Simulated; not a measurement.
# Charge state −1 of Hf_Mg in MgO (Fm-3m)

One charge state (−1) of a substitutional impurity in MgO (Fm-3m), run in a cell of 54 host atoms with 1 Mg taken out and 1 Hf put in.

Method: plane-wave PAW DFT, r2SCAN; relaxation and single points of a defect supercell at fixed charge in a uniform background.

**1. The starting structure**

The cell holds 54 atoms: 26 Mg, 27 O and 1 Hf. Its edges and angles: a = 8.925 Å, b = 8.925 Å, c = 8.925 Å, α = 60.0°, β = 60.0°, γ = 60.0°. It derives from MgO (space group Fm-3m). Nearest the centre at fractional (0.667, 0.667, 0.333): Hf51 at 0.00 Å, O28 at 2.10 Å, O44 at 2.10 Å, O32 at 2.10 Å, O34 at 2.10 Å, O46 at 2.10 Å, O50 at 2.10 Å, Mg9 at 2.98 Å. The cell carries charge −1.

Coordinates:

```xyz
54
Lattice="0.0000 6.3112 6.3112 6.3112 0.0000 6.3112 6.3112 6.3112 0.0000" Properties=species:S:1:pos:R:3 pbc="T T T"
Mg    0.0000    0.0000    0.0000
O     2.1037    2.1037    2.1037
Mg    2.1037    2.1037    0.0000
O     4.2075    4.2075    2.1037
Mg    4.2075    4.2075    0.0000
O     6.3112    6.3112    2.1037
Mg    2.1037    0.0000    2.1037
O     4.2075    2.1037    4.2075
Mg    4.2075    2.1037    2.1037
O     6.3112    4.2075    4.2075
Mg    6.3112    4.2075    2.1037
O     8.4150    6.3112    4.2075
Mg    4.2075    0.0000    4.2075
O     6.3112    2.1037    6.3112
Mg    6.3112    2.1037    4.2075
O     8.4150    4.2075    6.3112
Mg    8.4150    4.2075    4.2075
O    10.5187    6.3112    6.3112
Mg    0.0000    2.1037    2.1037
O     2.1037    4.2075    4.2075
Mg    2.1037    4.2075    2.1037
O     4.2075    6.3112    4.2075
Mg    4.2075    6.3112    2.1037
O     6.3112    8.4150    4.2075
Mg    2.1037    2.1037    4.2075
O     4.2075    4.2075    6.3112
Mg    4.2075    4.2075    4.2075
O     6.3112    6.3112    6.3112
Mg    6.3112    6.3112    4.2075
O     8.4150    8.4150    6.3112
Mg    4.2075    2.1037    6.3112
O     6.3112    4.2075    8.4150
Mg    6.3112    4.2075    6.3112
O     8.4150    6.3112    8.4150
Mg    8.4150    6.3112    6.3112
O    10.5187    8.4150    8.4150
Mg    0.0000    4.2075    4.2075
O     2.1037    6.3112    6.3112
Mg    2.1037    6.3112    4.2075
O     4.2075    8.4150    6.3112
Mg    4.2075    8.4150    4.2075
O     6.3112   10.5187    6.3112
Mg    2.1037    4.2075    6.3112
O     4.2075    6.3112    8.4150
Mg    4.2075    6.3112    6.3112
O     6.3112    8.4150    8.4150
Mg    6.3112    8.4150    6.3112
O     8.4150   10.5187    8.4150
Mg    4.2075    4.2075    8.4150
O     6.3112    6.3112   10.5187
Hf    6.3112    6.3112    8.4150
O     8.4150    8.4150   10.5187
Mg    8.4150    8.4150    8.4150
O    10.5187   10.5187   10.5187
```

Screening for the image-charge correction: ε∞ = 3.24, ε0 = 10.37, from a response run on this crystal (DFPT, PBEsol) at that run's own cell.

The cell's shortest repeat is 8.9 Å.

The run is spin-polarised, with the moment locked to 1 μB.

**2. Relaxation, r2SCAN**

Random displacements of about 0.05 Å break the site symmetry at the start, so that the relaxation can reach a distorted minimum if there is one. Forces are taken at one point at (¼, ¼, ¼). The cell holds 1 electron more than the neutral one, with a uniform background that keeps it neutral on the whole. The electron count is odd, so at least one spin is unpaired; this run locks the moment at 1 μB.

Contents of qm1_M1.relax/input.yaml:

```yaml
crystal:
  lattice:
    - [0.0, 2.10374764, 2.10374764]
    - [2.10374764, 0.0, 2.10374764]
    - [2.10374764, 2.10374764, 0.0]
  atoms:
    - { symbol: Mg, position: [0.0, 0.0, 0.0] }
    - { symbol: O, position: [0.5, 0.5, 0.5] }
  supercell: [3, 3, 3]
  defects: [{ substitution: { at: 50, symbol: Hf } }]
total_charge: -1
basis:
  ecutwfc: 500
  xc_grid: 2
hamiltonian:
  xc: r2scan
  pseudopotentials: { kind: paw, paw: { folder: soft_1 } }
kpoints:
  mp_grid: { grid: [1, 1, 1], shift: [0.25, 0.25, 0.25] }
magnetization:
  spin_polarized: true
  initial_magnetization: 1
  spin_locking: { lock_magnetization: hard }
scf:
  occupations: { method: fixed }
  max_iter: 100
output:
  forces: true
  charged_corrections: { epsilon: 3.24, static_epsilon: 10.37 }
relax:
  f_tol: 0.02
  max_steps: 80
  random_displacement: { amplitude: 0.05, seed: 2332 }
checkpoint:
  write: "../qm1_M1.relax.run"
  compress: false
  write_wavefunctions: true
  write_every: 100000
```

On the command line:

```sh
$ dft run input.yaml --threads 4 --pin off --max-ram 7536MiB --backend cpu --events-out ev --progress --plain --runs-dir out
```

Numbers of over 12 decimals in the logs are rounded to 6 here.

The program printed:

```text
[... repeated set-up lines and file paths are left out, and long positions are rounded to six places ...]
Warning: This run holds its total moment fixed (magnetization.spin_locking.lock_magnetization: hard) and mixes its density by anderson or broyden (scf.mixing.algorithm, typed or taken by auto). [...]
Engine: dft, x86_64-unknown-linux-gnu
Pseudopotentials: kind: paw
Pseudopotential: Mg, paw, valence charge 10, recommended cutoff 500 eV (meta_gga), soft_1/Mg.paw
Pseudopotential: O, paw, valence charge 6, recommended cutoff 500 eV (meta_gga), soft_1/O.paw
Pseudopotential: Hf, paw, valence charge 26, recommended cutoff 500 eV (meta_gga), soft_1/Hf.paw
Functional definition: r2SCAN
  parameter k0 = 0.174
  parameter k1 = 0.065
  parameter a1 = 4.9479
  exchange = r2scan_x(k0 = k0, k1 = k1, a1 = a1)
  correlation = r2scan_c
Crystal: 54 atoms, lattice volume = 502.776 Å³
Basis set: ecut = 500 eV, 12675 PW (Γ), exchange–correlation on 144×144×144 points (8 copies of the dense FFT grid, shifted against one another)
Bands: 279, of which v1, the nominal top of the filled ones, is band 225 counted from 1 (224 counted from 0)
Symmetry: 1 space group operations
k-points: 1
Non-local potential: Mg, projectors of the file, l = 0: 3, l = 1: 2, l = 2: 1
Non-local potential: O, projectors of the file, l = 0: 2, l = 1: 2, l = 2: 1
Non-local potential: Hf, projectors of the file, l = 0: 3, l = 1: 2, l = 2: 2, l = 3: 3
PAW form: soft (Blöchl's): semilocal exchange-correlation on the pseudo side does not see the compensation charge
PAW frozen core: Mg, regenerated for the run's functional (the file was generated under x = pbe(κ = 0.804, μ = 0.219515), c = pbe(β = 0.066725))
PAW frozen core: O, regenerated for the run's functional (the file was generated under x = pbe(κ = 0.804, μ = 0.219515), c = pbe(β = 0.066725))
PAW frozen core: Hf, regenerated for the run's functional (the file was generated under x = pbe(κ = 0.804, μ = 0.219515), c = pbe(β = 0.066725))
PAW one-centre angular grid: Mg, 302 points (default); XC on 224 Gauss nodes
PAW one-centre angular grid: O, 302 points (default); XC on 160 Gauss nodes
PAW one-centre angular grid: Hf, 974 points (default); XC on 224 Gauss nodes
Initial density: superposition of atomic densities (chi_scale 0.1, normalization cell, long waves kept (reshape's long-wave potential 0.27 eV rms))
Starting moments: Σ|m| = 1 μB on 54 of 54 sites
Initial wavefunctions: pseudopotential atomic-orbital guess
Functional: x = r2scan, c = r2scan; τ floored in thin density (d = 2e-4 eV/Å³)
SCF iter   1: F=—  HF=-81240.460675 eV  |F-HF|=—  |Δ(HF+E_count)|=         —  Δρ=4.89e-2 (↑4.89e-2 ↓4.61e-2)  dr2=6.56e1  dr2_τ=1.01e0  dr2_m=2.58e-1  M=1.000 μB ∫|m|=1.064 μB  β_m=1.20  ethr=3.10e-3  ⟨swp⟩=4.0  Hψ=1605  notcnv=0  defer=104
preconditioner: auto → Resta (q_TF=auto, 2.677 Å⁻¹)  ε∞=3.1  [insulator: Δε(μ)=0.035 eV  Ē_g=17.334 eV  n_scr=168 (ndim 8)  ℏωp=25.3 eV  f_vac=0.000  ε∞_Penn≈3.1]
spin=Collinear: Resta preconditioning applied to the charge; magnetization (m = ρ↑ − ρ↓) channel mixes plain (no charge-response kernel on spin).
SCF iter   2: F=—  HF=-81236.536632 eV  |F-HF|=—  |Δ(HF+E_count)|=    3.92e0  Δρ=2.91e-2 (↑2.86e-2 ↓2.91e-2)  dr2=2.06e1  dr2_τ=1.81e-1  dr2_m=1.73e-2  M=1.000 μB ∫|m|=1.195 μB  β_m=1.20  ethr=3.10e-3  ⟨swp⟩=3.5  Hψ=1008  notcnv=0  defer=105  κ⁻¹=1.0e0(r=1)
SCF iter   3: F=—  HF=-81239.732307 eV  |F-HF|=—  |Δ(HF+E_count)|=    3.20e0  Δρ=1.51e-2 (↑1.48e-2 ↓1.51e-2)  dr2=5.28e0  dr2_τ=7.10e-2  dr2_m=1.99e-2  M=1.000 μB ∫|m|=1.125 μB  β_m=1.20  ethr=3.10e-3  ⟨swp⟩=3.5  Hψ=1014  notcnv=0  defer=101  κ⁻¹=8.2e-2(r=2)
SCF iter   4: F=—  HF=-81239.471200 eV  |F-HF|=—  |Δ(HF+E_count)|=   2.61e-1  Δρ=1.27e-2 (↑1.27e-2 ↓1.26e-2)  dr2=2.72e0  dr2_τ=2.49e-2  dr2_m=5.18e-4  M=1.000 μB ∫|m|=1.119 μB  β_m=1.20  ethr=1.18e-3  ⟨swp⟩=2.0  Hψ=784  notcnv=0  defer=104  κ⁻¹=3.5e-3(r=3)
SCF iter   5: F=—  HF=-81241.134208 eV  |F-HF|=—  |Δ(HF+E_count)|=    1.66e0  Δρ=1.45e-2 (↑1.45e-2 ↓1.42e-2)  dr2=1.09e1  dr2_τ=1.59e-1  dr2_m=5.22e-2  M=1.000 μB ∫|m|=1.551 μB  β_m=1.20  ethr=6.06e-4  ⟨swp⟩=3.5  Hψ=937  notcnv=0  defer=105  κ⁻¹=1.0e-3(r=4)
SCF iter   6: F=—  HF=-81240.458451 eV  |F-HF|=—  |Δ(HF+E_count)|=   6.76e-1  Δρ=4.53e-3 (↑4.53e-3 ↓4.18e-3)  dr2=5.21e-1  dr2_τ=5.48e-3  dr2_m=1.68e-2  M=1.000 μB ∫|m|=1.255 μB  β_m=1.20  ethr=6.06e-4  ⟨swp⟩=3.5  Hψ=1008  notcnv=0  defer=105  κ⁻¹=7.0e-4(r=5)
SCF iter   7: F=—  HF=-81240.459172 eV  |F-HF|=—  |Δ(HF+E_count)|=   7.20e-4  Δρ=2.84e-3 (↑2.84e-3 ↓2.67e-3)  dr2=2.13e-1  dr2_τ=2.52e-3  dr2_m=1.12e-3  M=1.000 μB ∫|m|=1.303 μB  β_m=1.20  ethr=1.16e-4  ⟨swp⟩=3.0  Hψ=932  notcnv=0  defer=105  κ⁻¹=2.0e-4(r=6)
SCF iter   8: F=—  HF=-81240.452891 eV  |F-HF|=—  |Δ(HF+E_count)|=   6.28e-3  Δρ=2.07e-3 (↑2.07e-3 ↓1.41e-3)  dr2=3.87e-2  dr2_τ=5.89e-4  dr2_m=3.00e-3  M=1.000 μB ∫|m|=1.546 μB  β_m=1.20  ethr=4.74e-5  ⟨swp⟩=3.0  Hψ=865  notcnv=0  defer=105  κ⁻¹=5.9e-5(r=7)
SCF iter   9: F=—  HF=-81240.460134 eV  |F-HF|=—  |Δ(HF+E_count)|=   7.24e-3  Δρ=2.31e-3 (↑2.31e-3 ↓1.27e-3)  dr2=5.01e-2  dr2_τ=7.02e-4  dr2_m=3.91e-3  M=1.000 μB ∫|m|=1.651 μB  β_m=1.20  ethr=8.63e-6  ⟨swp⟩=2.5  Hψ=852  notcnv=0  defer=105  κ⁻¹=5.0e-6(r=8)
SCF iter  10: F=—  HF=-81240.454016 eV  |F-HF|=—  |Δ(HF+E_count)|=   6.12e-3  Δρ=2.68e-3 (↑2.68e-3 ↓1.17e-3)  dr2=7.47e-2  dr2_τ=1.20e-3  dr2_m=7.28e-3  M=1.000 μB ∫|m|=1.630 μB  β_m=1.20  ethr=8.63e-6  ⟨swp⟩=3.0  Hψ=864  notcnv=0  defer=105  κ⁻¹=4.0e-6(r=8)
SCF iter  11: F=—  HF=-81240.456841 eV  |F-HF|=—  |Δ(HF+E_count)|=   2.82e-3  Δρ=2.67e-3 (↑2.67e-3 ↓1.16e-3)  dr2=7.24e-2  dr2_τ=1.22e-3  dr2_m=7.44e-3  M=1.000 μB ∫|m|=1.652 μB  β_m=1.20  ethr=8.63e-6  ⟨swp⟩=2.0  Hψ=702  notcnv=0  defer=105  κ⁻¹=1.9e-6(r=8)
SCF iter  12: F=—  HF=-81240.478203 eV  |F-HF|=—  |Δ(HF+E_count)|=   2.14e-2  Δρ=4.09e-3 (↑4.09e-3 ↓1.31e-3)  dr2=2.98e-1  dr2_τ=4.05e-3  dr2_m=1.76e-2  M=1.000 μB ∫|m|=2.069 μB  β_m=1.20  ethr=8.63e-6  ⟨swp⟩=4.0  Hψ=871  notcnv=0  defer=105  κ⁻¹=1.5e-6(r=8)
SCF iter  13: F=—  HF=-81240.489095 eV  |F-HF|=—  |Δ(HF+E_count)|=   1.09e-2  Δρ=5.26e-3 (↑5.26e-3 ↓2.59e-3)  dr2=7.00e-1  dr2_τ=7.45e-3  dr2_m=1.23e-2  M=1.000 μB ∫|m|=2.462 μB  β_m=1.20  ethr=8.63e-6  ⟨swp⟩=4.0  Hψ=989  notcnv=0  defer=105  κ⁻¹=2.8e-6(r=8)
SCF iter  14: F=—  HF=-81240.470504 eV  |F-HF|=—  |Δ(HF+E_count)|=   1.86e-2  Δρ=5.40e-3 (↑5.40e-3 ↓2.86e-3)  dr2=7.06e-1  dr2_τ=7.17e-3  dr2_m=1.08e-2  M=1.000 μB ∫|m|=2.505 μB  β_m=1.20  ethr=8.63e-6  ⟨swp⟩=3.0  Hψ=1004  notcnv=0  defer=105  κ⁻¹=9.4e-5(r=8)
[...]
SCF iter   4: F=—  HF=-81242.014014 eV  |F-HF|=—  |Δ(HF+E_count)|=   4.38e-5  Δρ=6.83e-5 (↑6.56e-5 ↓6.83e-5)  dr2=5.50e-5  dr2_τ=5.67e-7  dr2_m=3.57e-7  M=1.000 μB ∫|m|=2.453 μB  β_m=1.20  ethr=6.58e-8  ⟨swp⟩=2.5  Hψ=859  notcnv=0  defer=102  κ⁻¹=8.9e-3(r=3)
SCF iter   5: F=—  HF=-81242.014609 eV  |F-HF|=—  |Δ(HF+E_count)|=   5.95e-4  Δρ=3.19e-5 (↑3.19e-5 ↓3.03e-5)  dr2=1.27e-5  dr2_τ=1.52e-7  dr2_m=1.92e-7  M=1.000 μB ∫|m|=2.453 μB  β_m=1.20  ethr=1.22e-8  ⟨swp⟩=2.0  Hψ=856  notcnv=0  defer=102  κ⁻¹=2.1e-3(r=4)
SCF iter   6: F=—  HF=-81242.014614 eV  |F-HF|=—  |Δ(HF+E_count)|=   4.76e-6  Δρ=1.45e-5 (↑1.45e-5 ↓1.28e-5)  dr2=2.38e-6  dr2_τ=3.84e-8  dr2_m=6.31e-8  M=1.000 μB ∫|m|=2.453 μB  β_m=1.20  ethr=2.83e-9  ⟨swp⟩=2.0  Hψ=854  notcnv=0  defer=102  κ⁻¹=6.7e-4(r=5)
SCF iter   7: F=—  HF=-81242.014615 eV  |F-HF|=—  |Δ(HF+E_count)|=   8.31e-7  Δρ=8.06e-6 (↑8.06e-6 ↓6.71e-6)  dr2=5.87e-7  dr2_τ=7.56e-9  dr2_m=1.18e-8  M=1.000 μB ∫|m|=2.454 μB  β_m=1.20  ethr=5.30e-10  ⟨swp⟩=2.0  Hψ=854  notcnv=0  defer=102  κ⁻¹=1.4e-4(r=6)
SCF iter   8: F=—  HF=-81242.014615 eV  |F-HF|=—  |Δ(HF+E_count)|=   4.22e-8  Δρ=4.92e-6 (↑4.92e-6 ↓4.42e-6)  dr2=2.46e-7  dr2_τ=2.41e-9  dr2_m=1.97e-9  M=1.000 μB ∫|m|=2.453 μB  β_m=1.20  ethr=1.31e-10  ⟨swp⟩=2.0  Hψ=854  notcnv=0  defer=102  κ⁻¹=3.3e-5(r=7)
SCF iter   9: F=—  HF=-81242.014615 eV  |F-HF|=—  |Δ(HF+E_count)|=   5.22e-8  Δρ=2.08e-6 (↑1.81e-6 ↓2.08e-6)  dr2=5.13e-8  dr2_τ=7.06e-10  dr2_m=1.63e-9  M=1.000 μB ∫|m|=2.453 μB  β_m=1.20  ethr=2.23e-11  ⟨swp⟩=3.0  Hψ=1830  notcnv=0  κ⁻¹=1.0e-5(r=8)
SCF iter  10: F=-81242.014615 eV  HF=-81242.014615 eV  |F-HF|=4.34e-9  |Δ(HF+E_count)|=   3.82e-8  Δρ=1.03e-6 (↑1.03e-6 ↓8.66e-7)  dr2=7.25e-9  dr2_τ=2.56e-10  dr2_m=8.08e-10  M=1.000 μB ∫|m|=2.453 μB  ethr=1.14e-11  ⟨swp⟩=4.0  Hψ=1469  notcnv=0
SCF 8 converged in 10 iterations: F = -81242.014615 eV  dr2 = 7.25e-9
relax step   8: F+E_penalty+E_count = -81242.01461502 eV  Δ(F+E_penalty+E_count) = -3.841e-4 eV  max|allowed force component| = 1.554e-2 eV/Å  Δτ_max = 0.0062 Å  (10 SCF iters, accepted)
NSCF: frozen V_eff on 1 k-points
the band table was solved once a step of the walk had ended and its energy, with any forces and stress, was formed, with the checks that follow a solve (2311 applications of the Hamiltonian). They found nothing against the state; [...]
iter 1 solved again at ethr=1.63e-12 eV; its pass at ethr=3.10e-3 eV (dr2=7.32e-9 eV) is discarded
SCF iter   1: F=—  HF=-81242.014615 eV  |F-HF|=—  |Δ(HF+E_count)|=         —  Δρ=1.03e-6 (↑1.03e-6 ↓8.66e-7)  dr2=7.26e-9  dr2_τ=2.57e-10  dr2_m=8.09e-10  M=1.000 μB ∫|m|=2.453 μB  β_m=1.20  ethr=1.63e-12  ⟨swp⟩=2.0  Hψ=1946  notcnv=0
SCF iter   2: F=-81242.014615 eV  HF=-81242.014615 eV  |F-HF|=7.86e-10  |Δ(HF+E_count)|=   5.53e-9  Δρ=8.86e-7 (↑8.86e-7 ↓6.48e-7)  dr2=6.05e-9  dr2_τ=1.10e-10  dr2_m=2.43e-10  M=1.000 μB ∫|m|=2.453 μB  ethr=1.62e-12  ⟨swp⟩=3.0  Hψ=1328  notcnv=0
SCF 9 converged in 2 iterations: F = -81242.014615 eV  dr2 = 6.05e-9
NSCF: frozen V_eff on 1 k-points
the band table was solved once a step of the walk had ended and its energy, with any forces and stress, was formed, with the checks that follow a solve (1618 applications of the Hamiltonian). They found nothing against the state; [...]
SCF converged after 2 iterations
Stability not checked: this state was not tested for a lower state beside it, because the mixer in use, unlike msr1, does not test its closes by its own steps (another_mixer; see scf.mixing.algorithm and scf.lower_state_search)
Magnetization: 1.0000 μB (225.0000 up, 224.0000 down)
Absolute magnetization: 2.4806 μB (∫|ρ↑−ρ↓|, with the PAW one-centre terms)
Spin contamination: 0.8130 ħ² per cell (⟨S²⟩ above its minimum at these occupations)
Per-site moments (μB) at R_I (Å): [(-0.00352419, 0.836243), (-0.00626844, 0.850821), (-0.00529894, 0.865741), [... 51 left out ...]
Free energy (F): -81242.014615 eV
Harris-Foulkes:  -81242.014615 eV  (|F-HF|=7.86e-10)
Internal energy: -81242.014615 eV  (E = F + TS)
E sigma→0 (E₀):  -81242.014615 eV
Fermi energy:    14.289902 (↑ 13.633144, ↓ 14.289902) eV
--- Per-component energies (eV) ---
  E_band       = -8055.151362
  E_kinetic    = 6980.301266
  E_local      = -51388.524531  (includes V_loc(G=0)·N_el)
  E_nonlocal   = 6526.830908
  E_hartree    = 18232.333467
  E_xc         = -2907.230478
  E_vxc        = -4105.888207  (∫ρ·V_xc dr)
  E_paw        = -20086.476029  (= ΣΔE_a)
  E_vpaw       = -2790.508292  (= ΣTr[D̂ρ^β])
  E_aug_tail   = 0.007597  (compensation charges beyond the density's cutoff)
  E_vtau       = 257.962908  (kinetic-family band-sum trace: ∫τ·v_τ [+ j·A + Jᵃ·Aᵃ] dr)
  E_ewald      = -38598.034549
  E_core_change = -1.222266  (= ΣΔE_core)
  E_smearing   = -0.000000  (= −TS)
  E_closure    = -0.000000  (closes the sum)
  E_deformation_potential = -18.990343  (in the stress; not in F)
  Σ components = -81242.014615   (vs F -81242.014615, Δ=0.00e0)
--- Forces (eV/Å), atoms counted from 1 ---
  atom   1  Mg    -0.00344674     0.00269549     0.00186971
  atom   2  O      0.00385092     0.00091043     0.00005110
  [... 25 atoms left out ...]
  atom  28  O      0.00461091     0.00737888     0.00094131
  [... 3 atoms left out ...]
  atom  32  O      0.00961838    -0.00962275    -0.00084719
  [... 1 atom left out ...]
  atom  34  O     -0.00765168     0.00895716    -0.00729241
  atom  35  Mg     0.00205047    -0.00403326     0.00035201
  [... 8 atoms left out ...]
  atom  44  O     -0.00930256     0.00942103    -0.00060105
  [... 1 atom left out ...]
  atom  46  O      0.00647331    -0.00149776    -0.00021269
  atom  47  Mg    -0.00465366    -0.00298076    -0.00442567
  [... 2 atoms left out ...]
  atom  50  O      0.00685777     0.00595290     0.00079256
  atom  51  Hf    -0.00282194    -0.01490988    -0.00262838
  [... 1 atom left out ...]
  atom  53  Mg     0.01328670     0.00907879     0.00090853
  [... 1 atom left out ...]
  max |Σ_I F_I| component: 3.24e-2 eV/Å
--- Charged-cell corrections in eV (Makov–Payne, q = -1.000 e, ε = 10.370) ---
  F (periodic)     = -81242.014615  (uncorrected; the corrections below are reported, never added to it)
  E_corr1          = +0.252188  (monopole, q²α_M/2εL)
  F Makov-Payne    = -81241.762427  (F + E_corr1; no measured alignment; for a localised charge, not one spread in a band: unchecked)
  no potential alignment in this run, which stands beside a crystal: run the host's input off dft write-host-input, and read the two finished runs by dft place-levels (neither reads a slab, a wire or a sheet, whose cell leaves a vacuum)
--- Band table (eV) ---
  k-point 0 ↑: bands = ["-66.8301", "-66.8260", "-66.7409", "-66.7385", [... 271 left out ...] "21.7861", "21.8920", "21.9257", "21.9559"]
  k-point 0 ↓: bands = ["-66.8332", "-66.8278", "-66.7449", "-66.7425", [... 271 left out ...] "21.7880", "21.8537", "21.9122", "21.9349"]
--- Relaxed structure (8 steps of the walk, 8 accepted, 0 SCFs on fresh bases) ---
  F+E_penalty+E_count = -81242.01461502 eV   max|allowed force component| = 1.554e-2 eV/Å
  atoms:
    - { symbol: Mg, position: [0.001239, 0.000220, -0.000316] }
    - { symbol: O, position: [0.166853, 0.165711, 0.166719] }
    [... 25 atoms left out ...]
    - { symbol: O, position: [0.492985, 0.491925, 0.507630] }
    [... 3 atoms left out ...]
    - { symbol: O, position: [0.485167, 0.847918, 0.166717] }
    [... 1 atom left out ...]
    - { symbol: O, position: [0.482300, 0.850034, 0.501167] }
    - { symbol: Mg, position: [0.330549, 0.666235, 0.670561] }
    [... 8 atoms left out ...]
    - { symbol: O, position: [0.849064, 0.483983, 0.166680] }
    [... 1 atom left out ...]
    - { symbol: O, position: [0.850940, 0.481230, 0.501202] }
    - { symbol: Mg, position: [0.667366, 0.329394, 0.670626] }
    [... 2 atoms left out ...]
    - { symbol: O, position: [0.840679, 0.839569, 0.159656] }
    - { symbol: Hf, position: [0.666867, 0.665727, 0.335701] }
    [... 1 atom left out ...]
    - { symbol: Mg, position: [0.666871, 0.665688, 0.665042] }
    [... 1 atom left out ...]
```

It took 6.1 min on 4 threads of Intel Xeon Platinum 8175M at 2.50GHz (Skylake/Cascade Lake), shared host; peak memory 2.6 GiB.

The steps of the relaxation:

| step | energy less that of the first step (eV) | largest force component (eV/Å) |
| --- | --- | --- |
| 1 | 0.0000 | 2.0691 |
| 2 | -1.1013 | 0.9366 |
| 3 | -1.2414 | 0.7981 |
| 4 | -1.5146 | 0.1617 |
| 5 | -1.5324 | 0.0689 |
| 6 | -1.5364 | 0.0392 |
| 7 | -1.5369 | 0.0262 |
| 8 | -1.5373 | 0.0155 |

The atoms that moved most (Å, from the sites as typed, ahead of the random displacement, the mean shift of all atoms taken out):

| atom | dx | dy | dz | length |
| --- | --- | --- | --- | --- |
| O34 | 0.113 | -0.111 | -0.002 | 0.158 |
| O46 | -0.110 | 0.113 | -0.003 | 0.157 |
| O44 | -0.100 | 0.093 | 0.003 | 0.137 |
| O32 | 0.093 | -0.099 | 0.003 | 0.136 |
| O28 | -0.002 | -0.002 | -0.091 | 0.091 |
| O50 | -0.004 | -0.004 | 0.090 | 0.090 |
| Mg21 | 0.044 | -0.046 | 0.001 | 0.064 |
| Mg9 | -0.046 | 0.043 | 0.000 | 0.063 |

The largest force component ends at 0.0155 eV/Å, within the tolerance of 0.02 eV/Å. The energy fell by 1.54 eV, counted from the randomly displaced start.

Neighbours of Hf51 at the end:

| atom | distance (Å) |
| --- | --- |
| O50 | 2.194 |
| O28 | 2.194 |
| O46 | 2.210 |
| O34 | 2.211 |
| O32 | 2.215 |
| O44 | 2.215 |
| Mg53 | 2.939 |
| Mg49 | 2.974 |
| Mg39 | 2.995 |
| Mg15 | 2.995 |
| Mg35 | 2.995 |
| Mg47 | 2.996 |
| Mg45 | 3.010 |
| Mg33 | 3.010 |
| Mg13 | 3.011 |
| Mg37 | 3.011 |

[end of part 1 of 2]

[Logs are printed without paths, hosts, clocks, repeated set-up lines and the standing remarks that a program may print on its own settings, such as how far it seeks lower states.]

[Hosts, paths, dates, database ids (printed as entryN), source tags and the programs' standing remarks are cut or masked in the printed files.]

[A defect's name tells the site on which it was built; relaxed atoms can leave that site.]

[For some hosts the program warned that the k-mesh of the response run may be too coarse for force constants and the static dielectric constant; such warnings are not shown here.]
